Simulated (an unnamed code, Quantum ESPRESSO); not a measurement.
# PbSe (Pm-3m): faulty phonon inputs

What do faulty inputs do to a phonon run on PbSe (Pm-3m)?

Program: Quantum ESPRESSO 7.5. Level of theory: DFT LDA, scalar-relativistic, plane waves, PseudoDojo norm-conserving pseudopotentials. Results are calculated unless marked as measured.

This is a report of a sequence of runs, with most program output left out.

**1. Starting point**

Symmetry: Pm-3m, No. 221, cubic system. Conventional cell: a = 3.669 Å, b = 3.669 Å, c = 3.669 Å, α = 90.00°, β = 90.00°, γ = 90.00°. Nearest to Pb lie 8 Se at 3.18 Å. Nearest to Se lie 8 Pb at 3.18 Å. Farther neighbours and most contacts between anions are not listed.

**2. Self-consistent run for the response**

The response is built on this ground state, so it is converged far tighter than an energy would need. Occupations are smeared.

Contents of scf.in:

```
&CONTROL
  calculation = 'scf'
  prefix      = 'x'
  outdir      = './tmp'
  pseudo_dir  = './pseudo'
  tprnfor     = .true.
  tstress     = .true.
/
&SYSTEM
  ibrav       = 1
  celldm(1)   = 6.93376448
  nat         = 2
  ntyp        = 2
  ecutwfc     = 86.0
  occupations = 'smearing'
  smearing    = 'mv'
  degauss     = 0.02
/
&ELECTRONS
  conv_thr         = 1.0d-12
  mixing_beta      = 0.7
  electron_maxstep = 100
/
ATOMIC_SPECIES
 Pb    207.2000  Pb.upf
 Se     78.9710  Se.upf
ATOMIC_POSITIONS crystal
 Pb     0.000000000   0.000000000   0.000000000
 Se     0.500000000   0.500000000   0.500000000
K_POINTS automatic
 8 8 8 0 0 0
```

Launch:

```sh
OMP_NUM_THREADS=1 mpirun -n 4 pw.x -nk 4 -in scf.in > scf.out
```

It took 17 s on 4 MPI ranks of Arm Neoverse V1, shared host; 68 s of CPU time.

Numbers from this step:

- volume per atom: 24.70 Å³
- pressure: -0.003000 GPa
- gap on the k-mesh: 0 eV

The cell stands at -0.0030 GPa, close enough for phonons.

**3. Linear response at Γ**

At q = 0 one unit cell holds all displacements; symmetry groups them into irreducible representations that are solved one by one. With smeared occupations no response to a homogeneous field can be asked.

Contents of ph.in:

```
phonons
&INPUTPH
  prefix       = 'x'
  outdir       = './tmp'
  fildyn       = 'g.dyn'
  tr2_ph       = 1.0d-18
  alpha_mix(1) = 0.4
  nmix_ph      = 8
/
0.000000000000 0.000000000000 0.000000000000
```

Launch:

```sh
OMP_NUM_THREADS=1 mpirun -n 4 ph.x -nk 4 -in ph.in > ph.out
```

The job ended after 4.5 min (4 MPI ranks).

This step gave:

| Item | Value |
| --- | --- |
| largest acoustic frequency at the zone centre before the sum rule | 2.71 cm⁻¹ |
| highest optical zone-centre mode (no LO-TO term) | -58.3 cm⁻¹ |
| lowest optical zone-centre mode | -58.3 cm⁻¹ |

The acoustic modes at Γ come out as far as 2.7 cm⁻¹ from zero, where they should vanish, a small numerical error. The lowest optical mode is imaginary, 58i cm⁻¹, an instability at this level and on this k mesh.

**4. Zone-centre response: no wavevector line**

It starts from a fresh copy of the ground state of step 2.

Contents of ph.in:

```
phonons
&INPUTPH
  prefix       = 'x'
  outdir       = './tmp'
  fildyn       = 'b.dyn'
  tr2_ph       = 1.0d-18
  alpha_mix(1) = 0.4
  nmix_ph      = 8
/
```

Run time: 0.49 s. Hardware: 4 MPI ranks.

The program refused the input: “Error in routine phq_readin (1): reading xq”.

The fault: no wavevector line.

Without ldisp the wavevector has to follow the namelist.

**5. Zone-centre response: ldisp without a mesh**

A fault is put into the input on purpose.

It starts from a fresh copy of the ground state of step 2.

Changes to ph.in since step 4:

```diff
@@ -8,2 +8,4 @@
   nmix_ph      = 8
+  ldisp        = .true.
 /
+0.000000000000 0.000000000000 0.000000000000
```

It took 0.81 s on 4 MPI ranks.

The program refused the input: “Error in routine phq_readin (1): nq1, nq2, and nq3 must be greater than 0”.

The fault: ldisp without a mesh.

ldisp needs nq1, nq2 and nq3.

**6. Outcome**

```
No wavevector line (ph.x)   : refused: Error in routine phq_readin (1): reading xq
Ldisp without a mesh (ph.x) : refused: Error in routine phq_readin (1): nq1, nq2, and nq3 must be greater than 0
```

**Reading.** An error message ends the chain for no wavevector line and ldisp without a mesh.

[Host names and launcher messages were left out of these logs when they were recorded.]

[Logs are printed without paths, hosts, clocks, repeated set-up lines and the standing remarks that a program may print on its own settings, such as how far it seeks lower states.]

[Hosts, paths, dates, database ids (printed as entryN), source tags and the programs' standing remarks are cut or masked in the printed files.]
